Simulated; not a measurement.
# Bands, cutoff and cost in G0W0 for CsGeCl3 (R3m)

Aim: see how the G0W0 gap of CsGeCl3 (R3m) on PBE moves with empty bands and screening cutoff, and what each rung costs.

Method: G0W0 on PBE, plane waves, PAW.

## 1. The starting structure

The structure is trigonal, space group R3m (No. 160). Conventional cell: a = 7.694 Å, b = 7.694 Å, c = 9.535 Å, α = 90.00°, β = 90.00°, γ = 120.00°. Nearest to Cs lie 12 Cl at 3.86 to 3.90 Å. Nearest to Ge lie 3 Cl at 2.37 Å. Nearest to Cl lie 2 Ge at 2.37 to 3.10 Å and 4 Cs at 3.86 to 3.90 Å. Farther neighbours and most contacts between anions are not listed.

The cell and positions are those that the Materials Project relaxed with its own functionals (PBE, PBE+U or r2SCAN), kept fixed. Spin-orbit coupling is left out unless a step names it. The default PAW set here is soft_2. Its files were made with PBE.

## 2. 342 empty bands, screening to 95 eV

Now the one-shot GW correction: screening in the RPA, then the self-energy of the levels asked for.

Contents of input.yaml:

```yaml
crystal:
  lattice:
    - [3.8468163907, 2.2209604787, 3.1783005336]
    - [-3.8468163907, 2.2209604787, 3.1783005336]
    - [0.0, -4.4419209574, 3.1783005336]
  atoms:
    - { symbol: Cs, position: [0.99840335, 0.99840335, 0.99840335] }
    - { symbol: Ge, position: [0.51553315, 0.51553315, 0.51553315] }
    - { symbol: Cl, position: [0.49671267, 0.49671267, 0.94863817] }
    - { symbol: Cl, position: [0.49671267, 0.94863817, 0.49671267] }
    - { symbol: Cl, position: [0.94863817, 0.49671267, 0.49671267] }
kpoints:
  mp_grid: { grid: [4, 4, 4] }
hamiltonian:
  xc: pbe
scf:
  occupations: { method: fixed }
gw:
  n_empty_bands: 342
  ecut_chi: 95.0
  qp_bands: [v2, c2]
  qp_kpoints: band_edges
  screening: { model: contour_deformation }
```

Launch:

```bash
$ dft run input.yaml --threads 3 --pin off --max-ram 64512MiB --backend cuda --events-out ev --progress --plain --runs-dir out --devices 1 --max-vram 24GiB  # rebuilt from the run's record
```

Numbers of over 12 decimals in the logs are rounded to 6 here.

The log of the run:

```text
GPUs: using 1 of 1 available (devices: 1).
Engine: dft, x86_64-unknown-linux-gnu
Pseudopotentials: kind: paw
Pseudopotential: Cs, paw, valence charge 9, recommended cutoff 420 eV (normal), Cs.paw
Pseudopotential: Ge, paw, valence charge 14, recommended cutoff 420 eV (normal), Ge.paw
Pseudopotential: Cl, paw, valence charge 7, recommended cutoff 420 eV (normal), Cl.paw
Functional definition: PBE
  parameter kappa = 0.804
  parameter beta = 0.066725
  exchange = pbe_x(kappa = kappa, mu = beta*pi^2/3)
  correlation = pbe_c(beta = beta)
device memory: the entry about to start is reckoned to put 1.1 GiB on a device that reports 66.0 GiB free (of which the cap on the GPU budget leaves the run 24.0 GiB)
GPU FFT provider: cuFFT
GPU libraries: cuBLAS 13.8.2, cuFFT 12.4.0, cuSOLVER 12.3.4
Crystal: 5 atoms, lattice volume = 162.925 Å³
Basis set: ecut = 420 eV, 3179 PW (Γ)
Bands: 27, of which v1, the nominal top of the filled ones, is band 22 counted from 1 (21 counted from 0)
Symmetry: 6 space group operations
Space group: R3m (ITA 160), of the structure as read, at distance tolerance 5.5e-5 Å
k-points: 13 of 64 (time reversal used)
Non-local potential: Cs, projectors of the file, l = 0: 3, l = 1: 2, l = 2: 2, l = 3: 2
Non-local potential: Ge, projectors of the file, l = 0: 2, l = 1: 2, l = 2: 3, l = 3: 1
Non-local potential: Cl, projectors of the file, l = 0: 2, l = 1: 2, l = 2: 2
PAW form: soft (Blöchl's): semilocal exchange-correlation on the pseudo side does not see the compensation charge
PAW one-centre angular grid: Cs, 194 points (default); XC on 64 Gauss nodes
PAW one-centre angular grid: Ge, 590 points (default); XC on 64 Gauss nodes
PAW one-centre angular grid: Cl, 110 points (default); XC on 64 Gauss nodes
Initial density: superposition of atomic densities (neutral atoms: chi_scale 0, normalization atom), corrected by the library's trained network
Initial wavefunctions: pseudopotential atomic-orbital guess
GPU buffer pool allocated for 64000 grid points (all kernels)
GPU transforms: local potential and band sums: pruned to the plane-wave sphere, on 40×40×40
Functional: x = pbe(κ = 0.804, μ = 0.219515), c = pbe(β = 0.066725)
SCF iter   1: F=—  HF=-13211.044367 eV  |F-HF|=—  |Δ(HF+E_count)|=         —  Δρ=8.82e-4  dr2=1.61e-3  ethr=1.77e-3  ⟨swp⟩=5.3  Hψ=1422  notcnv=0  defer=34
preconditioner: auto → Resta (q_TF=auto, 2.193 Å⁻¹)  ε∞=3.2  [insulator: Δε(μ)=2.110 eV  Ē_g=10.992 eV  n_scr=26 (ndim 8)  ℏωp=16.5 eV  f_vac=0.066  ε∞_Penn≈3.2]
SCF iter   2: F=—  HF=-13211.044269 eV  |F-HF|=—  |Δ(HF+E_count)|=   9.80e-5  Δρ=4.00e-4  dr2=2.09e-4  ethr=3.66e-6  ⟨swp⟩=3.2  Hψ=766  notcnv=0  defer=38
SCF iter   3: F=—  HF=-13211.044422 eV  |F-HF|=—  |Δ(HF+E_count)|=   1.53e-4  Δρ=1.33e-4  dr2=2.23e-5  ethr=4.75e-7  ⟨swp⟩=2.0  Hψ=549  notcnv=0  defer=38
SCF iter   4: F=—  HF=-13211.044459 eV  |F-HF|=—  |Δ(HF+E_count)|=   3.71e-5  Δρ=3.14e-5  dr2=1.85e-6  ethr=5.07e-8  ⟨swp⟩=2.0  Hψ=624  notcnv=0  defer=33
SCF iter   5: F=—  HF=-13211.044462 eV  |F-HF|=—  |Δ(HF+E_count)|=   2.71e-6  Δρ=1.14e-5  dr2=2.59e-7  ethr=4.20e-9  ⟨swp⟩=2.0  Hψ=624  notcnv=0  defer=37
SCF iter   6: F=-13211.044462 eV  HF=-13211.044462 eV  |F-HF|=3.43e-8  |Δ(HF+E_count)|=   4.06e-7  Δρ=3.65e-6  dr2=2.36e-8  ethr=2.27e-10  ⟨swp⟩=9.4  Hψ=1460  notcnv=0
SCF 1 converged in 6 iterations: F = -13211.044462 eV  dr2 = 2.36e-8
  greatest PAW one-centre occupation: 0.999 electrons in one spin orbital (limit 2), on the Ge atom at site 1 (counted from 0), in its partial waves of l = 2
device memory: the entry about to start is reckoned to put 1.2 GiB (of the 1.3 GiB reckoned in all, the device holds 0.1 GiB already) on a device that reports 65.8 GiB free (of which the cap on the GPU budget leaves the run 23.9 GiB)
NSCF: frozen V_eff on 13 k-points, pencils in batches of 32, up to order 108
the band table was solved once the SCF had ended and its energy, with any forces and stress, was formed, with the checks that follow a solve (1625 applications of the Hamiltonian). They found nothing against the state; the energy, forces and stress were not computed again (output.eigenvalues in the input reference)
device memory: the entry about to start is reckoned to put 5.7 GiB on a device that reports 65.7 GiB free (of which the cap on the GPU budget leaves the run 24.0 GiB)
NSCF: frozen V_eff on 13 k-points
G₀W₀ screening: q 1/13
[... further progress lines ...]
device memory: the entry about to start is reckoned to put 0.6 GiB on a device that reports 71.2 GiB free (of which the cap on the GPU budget leaves the run 24.0 GiB)
NSCF: frozen V_eff on 1 k-points
device memory: the entry about to start is reckoned to put 0.6 GiB on a device that reports 69.5 GiB free (of which the cap on the GPU budget leaves the run 24.0 GiB)
NSCF: frozen V_eff on 1 k-points
device memory: the entry about to start is reckoned to put 0.6 GiB on a device that reports 69.4 GiB free (of which the cap on the GPU budget leaves the run 24.0 GiB)
NSCF: frozen V_eff on 1 k-points
SCF converged after 6 iterations
Free energy (F): -13211.044462 eV
Harris-Foulkes:  -13211.044462 eV  (|F-HF|=3.43e-8)
Internal energy: -13211.044462 eV  (E = F + TS)
E sigma→0 (E₀):  -13211.044462 eV
Fermi energy:    3.794029 eV
--- Per-component energies (eV) ---
  E_band       = -332.111575
  E_kinetic    = 734.725707
  E_local      = -4205.349598  (includes V_loc(G=0)·N_el)
  E_nonlocal   = 529.070318
  E_hartree    = 1739.551856
  E_xc         = -571.437891
  E_vxc        = -556.888109  (∫ρ·V_xc dr)
  E_paw        = -9058.189753  (= ΣΔE_a)
  E_vpaw       = -312.771133  (= ΣTr[D̂ρ^β])
  E_aug_tail   = 0.000586  (compensation charges beyond the density's cutoff)
  E_ewald      = -2379.415687
  E_smearing   = -0.000000  (= −TS)
  E_closure    = -0.000000  (closes the sum)
  Σ components = -13211.044462   (vs F -13211.044462, Δ=0.00e0)
--- Band table (eV; the first three rows and the last of 13) ---
  k-point 0: bands = [... 18 lower, 1.1262, 1.2266, 1.2266, 1.4335, 7.3752, 8.1260, 8.1260, 8.7596, ... 1 higher]
  k-point 1: bands = [... 18 lower, 1.0499, 1.1152, 1.1863, 1.6920, 7.8568, 8.1525, 8.5123, 8.6132, ... 1 higher]
  k-point 2: bands = [... 18 lower, 0.9986, 1.1019, 1.1234, 2.2043, 6.7022, 8.6095, 9.0014, 9.0695, ... 1 higher]
  k-point 12: bands = [... 18 lower, 1.4860, 1.4860, 1.5475, 3.7940, 5.8986, 5.8986, 5.9308, 9.1730, ... 1 higher]
--- G₀W₀: contour deformation, 6 samples at zero and on the imaginary axis and 2 off it, 64 q-points, 342 empty bands' worth ---
  eigenvalues of the whole cell's RPA ε∞ on this k-mesh (on a slab, of 1 + 4πα/V) = 3.7008, 3.8232, 3.8232; static W/v taken at q = 0 is 0.264427
  bands read: the sum over 364 bands ends inside a degenerate multiplet in 1 slot, whose members it reads at an even weight; the widest, k=12: bands 364 to 365 (counted from 1) at 1/2 each
  gw.qp_kpoints: band_edges: 6 of 13 stored k-points solved, in 1 pass; an edge of the gap read off the rows below is read off those points alone
    valence top: of the k-points left out ik 4 came nearest to being solved in a further pass, in band 22 (counted from 1, as in the quasiparticle table): it holds the edge there only if its correction is more favourable than any solved in that band by at least 1.284 eV; those differ by 0.378 eV
    conduction bottom: of the k-points left out ik 4 came nearest to being solved in a further pass, in band 23 (counted from 1, as in the quasiparticle table): it holds the edge there only if its correction is more favourable than any solved in that band by at least 0.383 eV; those differ by 0.311 eV
    ik  band        ε_KS         Σx   Σc(E_QP)       V_xc       Z   E_QP_lin       E_QP  E_QP is
     0    21      1.2266   -20.8286     3.1404   -16.5183  0.7460     0.0191     0.0567  root
     0    22      1.4335   -20.1553     2.8624   -16.2180  0.7428     0.3246     0.3586  root
     0    23      7.3752    -4.1007    -3.3485    -7.8690  0.8315     7.7978     7.7950  root
     0    24      8.1260    -3.6941    -3.2911    -7.5459  0.8323     8.6918     8.6867  root
     6    21      1.5104   -21.0242     3.1740   -16.6714  0.7469     0.2946     0.3316  root
     6    22      3.0438   -18.8305     1.4523   -16.6140  0.7659     2.2688     2.2796  root
     6    23      6.2732    -8.4932    -3.5093   -12.7337  0.7892     7.0142     7.0044  root
     6    24      6.3520    -8.3873    -3.5278   -12.6165  0.7851     7.0625     7.0533  root
     8    21      1.3917   -20.8525     3.2052   -16.4506  0.7459     0.1559     0.1950  root
     8    22      2.7407   -18.3668     1.4952   -16.0897  0.7639     1.9467     1.9588  root
     8    23      6.2952    -8.4521    -3.5024   -12.6644  0.7875     7.0142     7.0050  root
     8    24      7.4040    -8.6812    -3.7793   -13.2212  0.7735     8.1790     8.1646  root
    10    21      1.5189   -21.0470     3.1756   -16.6931  0.7469     0.3037     0.3406  root
    10    22      3.2776   -18.3990     1.2544   -16.4141  0.7688     2.5379     2.5471  root
    10    23      6.0884    -8.3940    -3.4536   -12.5562  0.7915     6.8058     6.7970  root
    10    24      6.1242    -8.1477    -3.4557   -12.2716  0.7888     6.8003     6.7924  root
    11    21      1.3836   -20.8423     3.2086   -16.4361  0.7457     0.1467     0.1860  root
    11    22      2.7712   -18.4676     1.5066   -16.1798  0.7639     1.9780     1.9900  root
    11    23      6.2980    -8.4582    -3.5020   -12.6709  0.7874     7.0179     7.0087  root
    11    24      7.4403    -8.8519    -3.7797   -13.4113  0.7736     8.2350     8.2199  root
    12    21      1.5475   -21.0914     3.1755   -16.7392  0.7471     0.3341     0.3708  root
    12    22      3.7940   -18.3348     1.0453   -16.5928  0.7723     3.0899     3.0973  root
    12    23      5.8986    -7.8371    -3.4011   -11.8750  0.7925     6.5422     6.5354  root
    12    24      5.8986    -7.8371    -3.4011   -11.8750  0.7925     6.5422     6.5354  root
```

Run time: 12 s. Hardware: 1 × NVIDIA H100 80GB HBM3 (shared by 3 runs) with 3 threads of AMD EPYC 7R13 (Zen 3), shared host; peak memory 1.7 GiB; 18 s of CPU time.

Numbers from this step:

- bands summed: 364
- RPA ε∞ on this mesh (eigenvalues): 3.701, 3.823, 3.823
- plane waves in the screening matrix: 347
- q-points in the mesh: 64
- G0W0 gap on the mesh: 3.438 eV
- k of the valence top: -0.5, -0.5, -0.5
- k of the conduction bottom: -0.5, -0.5, -0.5
- starting gap on the mesh: 2.105 eV
- Z at the valence top: 0.7723
- Z at the conduction bottom: 0.7925
- least direct G0W0 gap on the computed points: 3.438 eV

The gap on the mesh goes from 2.10 eV to 3.44 eV, a correction of +1.33 eV. Between the two edge states, bare exchange in place of the xc potential would open the gap by 5.78 eV, and correlation takes back 4.45 eV.

## 3. 968 empty bands, screening to 190 eV

Bands and screening cutoff are moved together, since each hides the error of the other.

Edit input.yaml of step 2 so:

```diff
@@ -18,4 +18,4 @@
 gw:
-  n_empty_bands: 342
-  ecut_chi: 95.0
+  n_empty_bands: 968
+  ecut_chi: 190.0
   qp_bands: [v2, c2]
```

The log of the run:

```text
GPUs: using 1 of 1 available (devices: 1).
[...]
GPU FFT provider: cuFFT
GPU libraries: cuBLAS 13.8.2, cuFFT 12.4.0, cuSOLVER 12.3.4
Crystal: 5 atoms, lattice volume = 162.925 Å³
Basis set: ecut = 420 eV, 3179 PW (Γ)
Bands: 27, of which v1, the nominal top of the filled ones, is band 22 counted from 1 (21 counted from 0)
[... 1 set-up line as in the run before ...]
[...]
k-points: 13 of 64 (time reversal used)
[...]
GPU buffer pool allocated for 64000 grid points (all kernels)
[...]
SCF iter   1: F=—  HF=-13211.044367 eV  |F-HF|=—  |Δ(HF+E_count)|=         —  Δρ=8.82e-4  dr2=1.61e-3  ethr=1.77e-3  ⟨swp⟩=5.3  Hψ=1422  notcnv=0  defer=34
[...]
SCF iter   6: F=-13211.044462 eV  HF=-13211.044462 eV  |F-HF|=3.43e-8  |Δ(HF+E_count)|=   4.06e-7  Δρ=3.65e-6  dr2=2.36e-8  ethr=2.27e-10  ⟨swp⟩=9.4  Hψ=1460  notcnv=0
SCF 1 converged in 6 iterations: F = -13211.044462 eV  dr2 = 2.36e-8
[...]
NSCF: frozen V_eff on 13 k-points, pencils in batches of 32, up to order 108
[...]
NSCF: frozen V_eff on 13 k-points
G₀W₀ screening: q 1/13
[... further progress lines ...]
[...]
SCF converged after 6 iterations
Free energy (F): -13211.044462 eV
[...]
Internal energy: -13211.044462 eV  (E = F + TS)
E sigma→0 (E₀):  -13211.044462 eV
Fermi energy:    3.794029 eV
[...]
--- Band table (eV; the first three rows and the last of 13) ---
  k-point 0: bands = [... 18 lower, 1.1262, 1.2266, 1.2266, 1.4335, 7.3752, 8.1260, 8.1260, 8.7596, ... 1 higher]
  k-point 1: bands = [... 18 lower, 1.0499, 1.1152, 1.1863, 1.6920, 7.8568, 8.1525, 8.5123, 8.6132, ... 1 higher]
  k-point 2: bands = [... 18 lower, 0.9986, 1.1019, 1.1234, 2.2043, 6.7022, 8.6095, 9.0014, 9.0695, ... 1 higher]
  k-point 12: bands = [... 18 lower, 1.4860, 1.4860, 1.5475, 3.7940, 5.8986, 5.8986, 5.9308, 9.1730, ... 1 higher]
[...]
0    21      1.2266   -20.8286     2.8725   -16.5183  0.7430    -0.2725    -0.2112  root
     0    22      1.4335   -20.1553     2.6011   -16.2180  0.7400     0.0401     0.0973  root
     0    23      7.3752    -4.1007    -3.4391    -7.8690  0.8310     7.7061     7.7044  root
     0    24      8.1260    -3.6941    -3.3724    -7.5459  0.8319     8.6090     8.6054  root
     6    21      1.5104   -21.0242     2.8988   -16.6714  0.7440    -0.0050     0.0565  root
     6    22      3.0438   -18.8305     1.1414   -16.6140  0.7637     1.9454     1.9686  root
     6    23      6.2732    -8.4932    -3.7116   -12.7337  0.7884     6.8070     6.8021  root
     6    24      6.3520    -8.3873    -3.7189   -12.6165  0.7844     6.8668     6.8622  root
[...]
12    21      1.5475   -21.0914     2.8980   -16.7392  0.7442     0.0322     0.0933  root
    12    22      3.7940   -18.3348     0.7225   -16.5928  0.7703     2.7571     2.7746  root
    12    23      5.8986    -7.8371    -3.5749   -11.8750  0.7918     6.3650     6.3616  root
    12    24      5.8986    -7.8371    -3.5749   -11.8750  0.7918     6.3650     6.3616  root
```

The job ended after 45 s (1 × NVIDIA H100 80GB HBM3 (shared by 3 runs) with 3 threads; peak memory 4 GiB).

This step gave:

```yaml
bands_summed: 990
rpa_eps_infinity_on_this_mesh_eigenvalues: 3.696, 3.818, 3.818
plane_waves_in_the_screening_matrix: 961
q_points_in_the_mesh: 64
g0w0_gap_on_the_mesh: 3.587 eV
k_of_the_valence_top: -0.5, -0.5, -0.5
k_of_the_conduction_bottom: -0.5, -0.5, -0.5
starting_gap_on_the_mesh: 2.105 eV
z_at_the_valence_top: 0.7703
z_at_the_conduction_bottom: 0.7918
least_direct_g0w0_gap_on_the_computed_points: 3.587 eV
```

Against the run with 4×4×4 mesh, 342 empty bands, screening to 95 eV, the gap moves by +0.15 eV.

## 4. Changing the frequency model: 4×4×4 mesh, 968 empty bands, screening to 190 eV, plasmon pole

A plasmon pole stands in for the full frequency dependence of the screening; this run shows what that costs in accuracy.

Edit input.yaml of step 3 so:

```diff
@@ -22,2 +22,2 @@
   qp_kpoints: band_edges
-  screening: { model: contour_deformation }
+  screening: { model: godby_needs }
```

The log of the run:

```text
GPUs: using 1 of 1 available (devices: 1).
[...]
GPU FFT provider: cuFFT
GPU libraries: cuBLAS 13.8.2, cuFFT 12.4.0, cuSOLVER 12.3.4
Crystal: 5 atoms, lattice volume = 162.925 Å³
Basis set: ecut = 420 eV, 3179 PW (Γ)
Bands: 27, of which v1, the nominal top of the filled ones, is band 22 counted from 1 (21 counted from 0)
[... 1 set-up line as in the run before ...]
[...]
k-points: 13 of 64 (time reversal used)
[...]
6    24      6.3520    -8.3873    -3.6327   -12.6165  0.8037     6.9510     6.9485  root
[...]
12    21      1.5475   -21.0914     2.9249   -16.7392  0.7721     0.1005     0.1202  root
    12    22      3.7940   -18.3348     0.8031   -16.5928  0.7874     2.8503     2.8551  root
    12    23      5.8986    -7.8371    -3.5011   -11.8750  0.8095     6.4373     6.4354  root
    12    24      5.8986    -7.8371    -3.5011   -11.8750  0.8095     6.4373     6.4354  root
[key lines of the parts left out:]
SCF converged after 6 iterations
Free energy (F): -13211.044462 eV
Fermi energy:    3.794029 eV
```

It took 63 s on 1 × NVIDIA H100 80GB HBM3 (shared by 3 runs) with 3 threads; peak memory 7.5 GiB.

This step gave:

```
bands summed                                 : 990
plasmon-pole fit frequency                   : 19.30 eV
RPA ε∞ on this mesh (eigenvalues)            : 3.696, 3.818, 3.818
plane waves in the screening matrix          : 961
G0W0 gap on the mesh                         : 3.580 eV
k of the valence top                         : -0.5, -0.5, -0.5
k of the conduction bottom                   : -0.5, -0.5, -0.5
starting gap on the mesh                     : 2.105 eV
least direct G0W0 gap on the computed points : 3.580 eV
```

Against the run with 4×4×4 mesh, 968 empty bands, screening to 190 eV, the gap moves by −0.007 eV.

## 5. Side by side

Times are wall times on 1 × NVIDIA H100 80GB HBM3 (shared by 3 runs) with 3 threads of AMD EPYC 7R13 (Zen 3), shared host, good to a factor of about two.

```tsv
mesh	files	frequency	bands summed	cutoff (eV)	start (eV)	G0W0 (eV)	time	host memory (GiB)
4×4×4	default PAW	contour deformation	364	95	2.105	3.438	12 s	1.7
4×4×4	default PAW	contour deformation	990	190	2.105	3.587	45 s	4
4×4×4	default PAW	plasmon pole	990	190	2.105	3.580	63 s	7.5
```

The parts of the quasiparticle energy at the two band edges (eV; QP = start + Σx + Σc − Vxc):

```tsv
run	edge	start	Σx	Σc	Vxc	Z	QP
364 bands	valence top	3.79	-18.33	1.05	-16.59	0.77	3.10
364 bands	conduction bottom	5.90	-7.84	-3.40	-11.88	0.79	6.54
990 bands	valence top	3.79	-18.33	0.72	-16.59	0.77	2.77
990 bands	conduction bottom	5.90	-7.84	-3.57	-11.88	0.79	6.36
```

## 6. Outcome

* 364 bands, 95 eV: 3.438 eV
* 990 bands, 190 eV: 3.587 eV
* estimated limit in bands and cutoff: 3.67 eV
* mesh and start: 4×4×4, PBE

In words: A line in one over the bands through the two rungs gives 3.67 eV, +0.09 eV from the top rung; with two points alone it is an unchecked estimate. The rungs stand 0.24 eV (364 bands) and 0.09 eV (990 bands) from it. From 364 to 990 bands the gap moves by +0.15 eV while the time grows 3.8-fold. Σc changes by −0.32 eV at the valence top and −0.17 eV at the conduction bottom, so both edges matter. The plasmon-pole model gives −0.01 eV against contour deformation, 0 % of the correction, and saved no time in this program. The many-body steps are scalar-relativistic: spin-orbit coupling is not in them.

[Paths, hosts, dates, memory and timing lines, banners, echoed tables and standing remarks are left out of the program output.]

[Logs are printed without paths, hosts, clocks, repeated set-up lines and the standing remarks that a program may print on its own settings, such as how far it seeks lower states.]

[Runs of the session that timed out or met a known fault of the program may be left out.]

[Cells called generated may have been cut or substituted from an entry of the Crystallography Open Database or the Materials Project.]

[Hosts, paths, dates, database ids (printed as entryN), source tags and the programs' standing remarks are cut or masked in the printed files.]
